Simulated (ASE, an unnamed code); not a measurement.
# Molecular dynamics of CuH12C6N2O8 (P-1) (116 atoms), part 2 of 3

How do the atoms of CuH12C6N2O8 (P-1) (116 atoms) move, and what local order do they keep?

unnamed code; Kohn-Sham DFT, PBEsol, PAW (set soft_2), plane waves.

The cell: 4 Cu, 48 H, 24 C, 8 N and 32 O. The functional has no dispersion term. The main run has no spin polarisation.

So far. Step 3 (Dynamics started at 400 K): Over the second half of 57 fs the temperature averages 263 K with swings of 23 K r.m.s. The conserved energy stays within 0.13 meV/atom, peak to peak. From first frame to last H has the largest mean square displacement, 0.21 Å² at the end; the farthest move is 1.18 Å. The mean temperature of 263 K lies well off the 400 K of the input, so the thermostat hasn't yet brought the run to equilibrium. The run spans 0.06 ps, too short for its means to be equilibrium values.

## 5. Single point at the last frame

The last frame is solved once more, with the analyses that the dynamics left out.

input.yaml

```yaml
crystal:
  lattice:
    - [9.6408, 0.0, 0.0]
    - [3.40124, 12.63978, 0.0]
    - [0.2181, 0.3484, 8.6995]
  atoms:
    - { symbol: Cu, position: [0.9992, 0.00116, 0.99595] }
    - { symbol: H, position: [0.28493, 0.43291, 0.24026] }
    - { symbol: H, position: [0.2349, 0.06099, 0.79009] }
    - { symbol: H, position: [0.30478, 0.11539, 0.45784] }
    - { symbol: H, position: [0.19573, 0.40109, 0.5267] }
    - { symbol: H, position: [0.40532, 0.21633, 0.43393] }
    - { symbol: H, position: [0.13886, 0.28192, 0.5742] }
    - { symbol: H, position: [0.47399, 0.09455, 0.52707] }
    - { symbol: H, position: [0.02438, 0.38769, 0.48733] }
    - { symbol: H, position: [0.31021, 0.35414, 0.06889] }
    - { symbol: H, position: [0.20555, 0.15219, 0.93907] }
    - { symbol: H, position: [0.20139, 0.30781, 0.17421] }
    - { symbol: H, position: [0.32742, 0.18483, 0.8261] }
    - { symbol: C, position: [0.44545, 0.09821, 0.27816] }
    - { symbol: C, position: [0.05989, 0.4019, 0.72595] }
    - { symbol: C, position: [0.39924, 0.13522, 0.43352] }
    - { symbol: C, position: [0.10639, 0.36997, 0.57237] }
    - { symbol: C, position: [0.051, 0.14869, 0.19532] }
    - { symbol: C, position: [0.44913, 0.36305, 0.79187] }
    - { symbol: "N", position: [0.41127, 0.02581, 0.20986] }
    - { symbol: "N", position: [0.08301, 0.48193, 0.79819] }
    - { symbol: O, position: [0.33024, 0.47555, 0.31407] }
    - { symbol: O, position: [0.18052, 0.02313, 0.70855] }
    - { symbol: O, position: [0.09432, 0.22509, 0.24781] }
    - { symbol: O, position: [0.41567, 0.28666, 0.73343] }
    - { symbol: O, position: [0.07535, 0.12584, 0.05506] }
    - { symbol: O, position: [0.40841, 0.39421, 0.92762] }
    - { symbol: O, position: [0.22443, 0.37393, 0.14051] }
    - { symbol: O, position: [0.2964, 0.12268, 0.88008] }
    - { symbol: Cu, position: [0.99277, 0.50043, 0.00731] }
    - { symbol: H, position: [0.28092, 0.93012, 0.21391] }
    - { symbol: H, position: [0.19736, 0.58483, 0.78268] }
    - { symbol: H, position: [0.29016, 0.63943, 0.45803] }
    - { symbol: H, position: [0.23721, 0.86201, 0.55432] }
    - { symbol: H, position: [0.42796, 0.70932, 0.4729] }
    - { symbol: H, position: [0.12273, 0.77279, 0.55192] }
    - { symbol: H, position: [0.4732, 0.57376, 0.52663] }
    - { symbol: H, position: [0.06962, 0.90652, 0.46555] }
    - { symbol: H, position: [0.28623, 0.84912, 0.04388] }
    - { symbol: H, position: [0.21205, 0.66715, 0.95857] }
    - { symbol: H, position: [0.16798, 0.81666, 0.16276] }
    - { symbol: H, position: [0.32645, 0.68582, 0.82099] }
    - { symbol: C, position: [0.44724, 0.60602, 0.29812] }
    - { symbol: C, position: [0.06624, 0.8918, 0.71393] }
    - { symbol: C, position: [0.40755, 0.63245, 0.45617] }
    - { symbol: C, position: [0.1281, 0.85746, 0.56147] }
    - { symbol: C, position: [0.03114, 0.6472, 0.18742] }
    - { symbol: C, position: [0.45225, 0.84173, 0.80516] }
    - { symbol: "N", position: [0.40461, 0.53129, 0.2343] }
    - { symbol: "N", position: [0.10385, 0.96497, 0.78774] }
    - { symbol: O, position: [0.32109, 0.97783, 0.28334] }
    - { symbol: O, position: [0.16526, 0.53167, 0.71658] }
    - { symbol: O, position: [0.07486, 0.7198, 0.25705] }
    - { symbol: O, position: [0.41785, 0.76445, 0.74499] }
    - { symbol: O, position: [0.05396, 0.62212, 0.05026] }
    - { symbol: O, position: [0.41314, 0.87216, 0.94084] }
    - { symbol: O, position: [0.19845, 0.87605, 0.10731] }
    - { symbol: O, position: [0.28374, 0.63431, 0.88129] }
    - { symbol: Cu, position: [0.50465, 0.98971, 0.0056] }
    - { symbol: H, position: [0.77934, 0.43226, 0.21839] }
    - { symbol: H, position: [0.70356, 0.08143, 0.76898] }
    - { symbol: H, position: [0.83732, 0.09192, 0.49283] }
    - { symbol: H, position: [0.68277, 0.42497, 0.5164] }
    - { symbol: H, position: [0.92221, 0.19603, 0.46874] }
    - { symbol: H, position: [0.61948, 0.30949, 0.54507] }
    - { symbol: H, position: [0.0308, 0.07427, 0.50962] }
    - { symbol: H, position: [0.50174, 0.42294, 0.46618] }
    - { symbol: H, position: [0.79523, 0.34951, 0.03033] }
    - { symbol: H, position: [0.69735, 0.14073, 0.94183] }
    - { symbol: H, position: [0.67634, 0.30934, 0.15278] }
    - { symbol: H, position: [0.79849, 0.19408, 0.82661] }
    - { symbol: C, position: [0.95566, 0.09306, 0.28539] }
    - { symbol: C, position: [0.54411, 0.42001, 0.70698] }
    - { symbol: C, position: [0.93044, 0.11306, 0.45133] }
    - { symbol: C, position: [0.59275, 0.39307, 0.55037] }
    - { symbol: C, position: [0.55167, 0.14442, 0.18739] }
    - { symbol: C, position: [0.96092, 0.35459, 0.81581] }
    - { symbol: "N", position: [0.92083, 0.02169, 0.20548] }
    [... 32 atom lines left out ...]
    - { symbol: O, position: [0.56594, 0.74234, 0.23974] }
    - { symbol: O, position: [0.9445, 0.75527, 0.7549] }
    - { symbol: O, position: [0.58636, 0.60578, 0.07459] }
    - { symbol: O, position: [0.91767, 0.88172, 0.92805] }
    - { symbol: O, position: [0.71915, 0.87108, 0.11235] }
    - { symbol: O, position: [0.78905, 0.63519, 0.87944] }
kpoints:
  mp_grid: { grid: [2, 1, 2] }
hamiltonian:
  xc: pbesol
scf:
  occupations: { method: fermi_dirac, width: 0.025 }
output:
  forces: true
  stress: true
  populations: true
  dos:
    method: { smearing: { sigma: 0.1 } }
    de: 0.1
    projected: { site_lists: { C: [C], Cu: [Cu], H: [H], "N": ["N"], O: [O] } }
  eigenvalues: true
  write_density: true
  write_potential: true
  volumetric_format: npy
```

Command:

```
dft run input.yaml --threads 4 --pin off --max-ram 15872MiB --backend cpu --events-out ev --progress --plain --runs-dir out
```

Wall time 70 s (4 threads of Intel Xeon Platinum 8375C at 2.90GHz (Ice Lake), shared host); peak memory 6.1 GiB.

Read from the output:

* free energy: -53984.0822 eV
* free energy per atom: -465.3800 eV/atom
* SCF cycles: 35
* pressure: 0.1926 GPa
* r.m.s. force component: 0.8877 eV/Å
* longest force: 5.394 eV/Å
* Fermi energy: 2.426 eV
* levels partly filled by over 2 per cent: 16
* spilling of the projection: 0.009852

Length of the force by element:

```csv
element,coordination,atoms,mean length of the force (eV/Å),spread,least,most
C,all,24,2.04,1.05,0.663,5.39
Cu,all,4,0.488,0.0816,0.386,0.569
H,all,48,0.857,0.543,0.112,3.04
N,all,8,1.85,0.649,0.959,2.79
O,all,32,1.31,0.604,0.408,3.10
```

Löwdin charges by element (they lack the spilled electrons, 0.038 e an atom on average):

```csv
element,coordination,atoms,mean charge (e),spread,least,most
C,all,24,0.0575,0.426,-0.513,0.546
Cu,all,4,1.03,0.0249,1.01,1.07
H,all,48,0.303,0.0797,0.203,0.397
N,all,8,-0.0015,0.0068,-0.0107,0.0112
O,all,32,-0.487,0.112,-0.692,-0.337
```

Density of states as counts of states in windows of 1 eV (from the Fermi level), total and the larger projections:

```csv
from (eV),to (eV),total,O p,C p,H s,Cu d,N p
-14,-13,16.0,0.5,3.4,3.4,0.0,0.1
-13,-12,0.0,0.0,0.0,0.0,0.0,0.0
-12,-11,15.4,3.7,4.7,1.6,0.0,0.7
-11,-10,0.6,0.2,0.2,0.1,0.0,0.0
-10,-9,19.6,10.9,1.2,3.3,0.1,1.8
-9,-8,27.5,10.4,4.9,3.0,0.5,4.8
-8,-7,27.6,11.1,6.9,1.9,0.5,3.9
-7,-6,29.3,13.5,8.4,2.1,0.4,2.1
-6,-5,41.7,19.3,11.5,3.9,0.8,3.3
-5,-4,36.8,12.7,12.1,6.2,1.3,2.6
-4,-3,26.5,15.7,3.0,0.8,4.2,1.4
-3,-2,47.4,28.5,2.7,0.5,12.3,1.9
-2,-1,41.7,21.7,4.7,0.8,11.7,2.0
-1,0,9.3,2.4,0.1,0.0,5.5,0.6
0,1,4.5,1.3,0.1,0.0,2.0,0.6
1,2,5.9,1.6,2.1,0.2,0.0,1.7
2,3,10.1,2.9,3.7,0.3,0.1,2.9
3,4,0.1,0.0,0.0,0.0,0.0,0.0
4,5,6.8,0.7,1.5,1.8,0.0,0.3
```

Between -26 and -14 eV lie 80 more states.

The stored curve holds about 419 of the 452 electrons; the rest, give or take the few that broadening carries across the Fermi level, lie in deeper levels below its range.

The levels nearest the highest filled one (over half full), pooled over k-points and spins:

```csv
level less the highest filled one (eV),occupation
-0.0242,1.52
-0.021,1.47
-0.0187,1.44
-0.01,1.28
-0.0076,1.24
0,1.09
0.0193,0.714
0.0202,0.698
0.0207,0.689
0.0237,0.637
0.025,0.613
0.0253,0.609
```

Valence density in the ab plane at fractional z = 0.218, with atoms of H and C and N and O within 0.2 Å of it. It is the smooth field of the valence electrons, not physical close to the nuclei.

Values in e/Å³, 13 rows by 16 columns, each cell a mean:
```
0.2 0.0 0.1 0.2 1.2 1.5 0.8 0.5 0.1 0.0 0.0 0.1 0.7 1.7 1.3 0.7
0.0 0.0 0.2 0.3 0.3 0.2 0.1 0.0 0.0 0.0 0.1 0.3 0.4 0.3 0.2 0.1
0.3 0.3 0.2 0.2 0.1 0.0 0.0 0.2 1.0 1.2 0.3 0.2 0.1 0.0 0.0 0.1
1.8 3.5 0.9 0.1 0.0 0.0 0.1 0.4 2.6 4.0 0.9 0.1 0.0 0.0 0.1 0.3
1.7 1.3 0.4 0.1 0.0 0.1 0.4 1.0 1.6 1.1 0.3 0.0 0.0 0.1 0.4 1.1
0.7 0.3 0.1 0.0 0.1 0.8 2.1 1.2 0.5 0.2 0.1 0.0 0.1 1.0 2.3 1.4
0.2 0.0 0.0 0.1 0.4 0.8 1.8 1.2 0.2 0.0 0.0 0.1 0.7 1.5 2.1 1.1
0.0 0.0 0.2 0.6 0.7 0.4 0.1 0.1 0.0 0.0 0.1 0.3 0.8 0.7 0.3 0.1
0.0 0.1 0.2 0.8 0.6 0.1 0.0 0.0 0.0 0.1 0.2 0.3 0.2 0.1 0.0 0.0
0.8 2.7 1.1 0.2 0.1 0.0 0.0 0.1 0.6 2.1 1.0 0.2 0.0 0.0 0.0 0.1
1.4 2.9 1.5 0.2 0.0 0.1 0.2 0.4 1.3 3.4 2.1 0.2 0.0 0.0 0.1 0.4
1.3 0.9 0.3 0.1 0.1 0.3 1.0 1.3 1.3 0.9 0.3 0.1 0.0 0.2 0.8 1.1
0.5 0.1 0.0 0.1 0.5 1.3 3.0 2.1 0.4 0.1 0.0 0.0 0.2 0.8 2.7 2.4
```
Columns run along a (9.6 Å), rows up along b (13.1 Å). Atoms in or near the plane, at fractional coordinates: H at (0.28, 0.43), C at (0.05, 0.15), N at (0.41, 0.03), H at (0.28, 0.93), N at (0.40, 0.53), H at (0.78, 0.43), N at (0.92, 0.02), H at (0.79, 0.92), C at (0.53, 0.66), N at (0.90, 0.53), O at (0.57, 0.74).

Electrostatic potential energy in the ab plane at fractional z = 0.218, with atoms of H and C and N and O within 0.2 Å of it. With pseudopotentials it is smooth inside the atoms' cores, unlike the true potential.

Ten even steps from '_' (-49 eV) to '@' (8 eV), each cell a mean:
```
@@@@@@@@@@@@%%**====****##%%@@@@@@@@@@@@@@%%++==++++**
@@@@@@@@@@@@##::--##%%@@@@@@@@@@@@@@@@@@##--++**%%@@@@
@@@@@@@@@@@@@@%%%%@@@@@@@@@@@@@@@@@@@@@@%%####@@@@@@@@
@@@@@@@@%%@@@@@@@@@@@@@@@@@@@@@@@@@@@@@@@@@@@@@@@@@@@@
@@@@@@@@%%%%@@@@@@@@@@@@@@@@%%%%@@@@%%%%@@@@@@@@@@@@@@
%%****%%@@@@@@@@@@@@@@@@@@##--..==%%@@@@@@@@@@@@@@@@@@
##::::++@@@@@@@@@@@@@@@@%%##--..::##@@@@@@@@@@@@@@@@@@
--::==**@@@@@@@@@@@@@@@@##--__::**@@@@@@@@@@@@@@@@%%**
____==%%@@@@@@@@@@@@%%%%##==..__**%%@@@@@@@@@@@@%%##++
**++##%%@@@@@@@@@@%%##****######%%@@@@@@@@@@@@##**++++
%%@@@@@@@@@@@@@@%%++....++%%@@@@@@@@@@@@@@@@##::..::**
@@@@@@@@@@@@@@@@%%**..__--%%@@@@@@@@@@@@@@%%**::____**
@@@@@@@@@@@@%%####%%%%##%%@@@@@@@@@@@@@@##**++****##%%
@@@@@@@@@@@@%%====%%@@@@@@@@@@@@@@@@@@@@++..**%%@@@@@@
@@@@@@@@@@%%##%%%%@@@@@@@@@@@@@@@@@@@@@@@@%%%%@@@@@@@@
@@@@@@@@@@%%##%%@@@@@@@@@@@@@@@@@@@@@@@@@@@@@@@@@@@@@@
@@@@@@@@%%**##@@@@@@@@@@@@@@@@@@@@@@%%@@@@@@@@@@@@@@@@
@@**==**%%@@@@@@@@@@@@@@@@@@%%****%%@@@@@@@@@@@@@@@@@@
%%==..::**@@@@@@@@@@@@@@@@@@##::__--%%@@@@@@@@@@@@@@@@
--..::++%%@@@@@@@@@@@@@@%%**--::::==%%@@@@@@@@@@@@@@##
::____**@@@@@@@@@@@@%%##**++..__--%%@@@@@@@@@@@@%%####
******%%@@@@@@@@@@%%##==--++**++**%%@@@@@@@@@@%%##++++
%%%%@@@@@@@@@@@@@@**....--##%%@@@@@@@@@@@@@@@@++::::++
%%@@@@@@@@@@@@%%**++..__..##@@@@@@@@@@@@@@@@%%==____::
```
Columns run along a (9.6 Å; values clipped at the 3rd and 97th percentile), rows up along b (13.1 Å). Atoms in or near the plane, at fractional coordinates: H at (0.28, 0.43), C at (0.05, 0.15), N at (0.41, 0.03), H at (0.28, 0.93), N at (0.40, 0.53), H at (0.78, 0.43), N at (0.92, 0.02), H at (0.79, 0.92), C at (0.53, 0.66), N at (0.90, 0.53), O at (0.57, 0.74).

Mean Löwdin charges: C +0.06, Cu +1.03, H +0.30, N -0.00, O -0.49 e (they miss 0.99 % of the electrons, so they add up to more than the cell's charge). Within 0.4 eV of the Fermi level the largest share is Cu d (46 % of the projected weight).

The surroundings of C16, whose charge lies farthest from its element's mean, nearest first, numbered as they follow in the input and with coordinates relative to it.

```csv
atom,x,y,z,distance (Å),Löwdin charge (e),Fx,Fy,Fz (eV/Å)
C16,0.00,0.00,0.00,0.00,-0.51,2.69,-0.53,-0.58
H4,-0.97,-0.24,0.21,1.02,0.24,-2.94,0.04,0.76
H6,0.33,1.03,0.00,1.08,0.24,-0.33,0.81,0.26
H8,0.60,-0.48,0.81,1.12,0.21,0.07,0.10,-0.60
C14,0.29,-0.52,-1.35,1.48,0.13,2.07,1.55,1.05
N20,-0.30,-1.46,-1.95,2.45,0.01,-1.26,-1.89,-1.61
C76,1.45,0.03,-2.14,2.58,0.54,0.96,0.90,0.65
H92,0.96,-2.40,0.42,2.61,0.22,0.09,1.05,-1.40
```

## 6. A run with a doubtful setting

The input is spoilt on purpose; the run shows how that looks.

This step: Kohn-Sham DFT, PBEsol, PAW (set soft_2), localised support functions (medium) (unnamed code).

input.yaml, the sections that differ from step 5:

```yaml
scf:
  occupations: { method: fermi_dirac, width: 0.025 }
  eigensolver: { kind: { support_functions: { accuracy: medium, radius: 2.0 } } }
  max_iter: 100
output:
  forces: true
# crystal, kpoints, hamiltonian: as in step 5
```

Wall time 7 s (4 threads); peak memory 0.37 GiB.

The program refuses radii under 3.17 Å for these atoms at this level.

[end of part 2 of 3]

[Logs are printed without paths, hosts, clocks, repeated set-up lines and the standing remarks that a program may print on its own settings, such as how far it seeks lower states.]

[Hosts, paths, dates, database ids (printed as entryN), source tags and the programs' standing remarks are cut or masked in the printed files.]
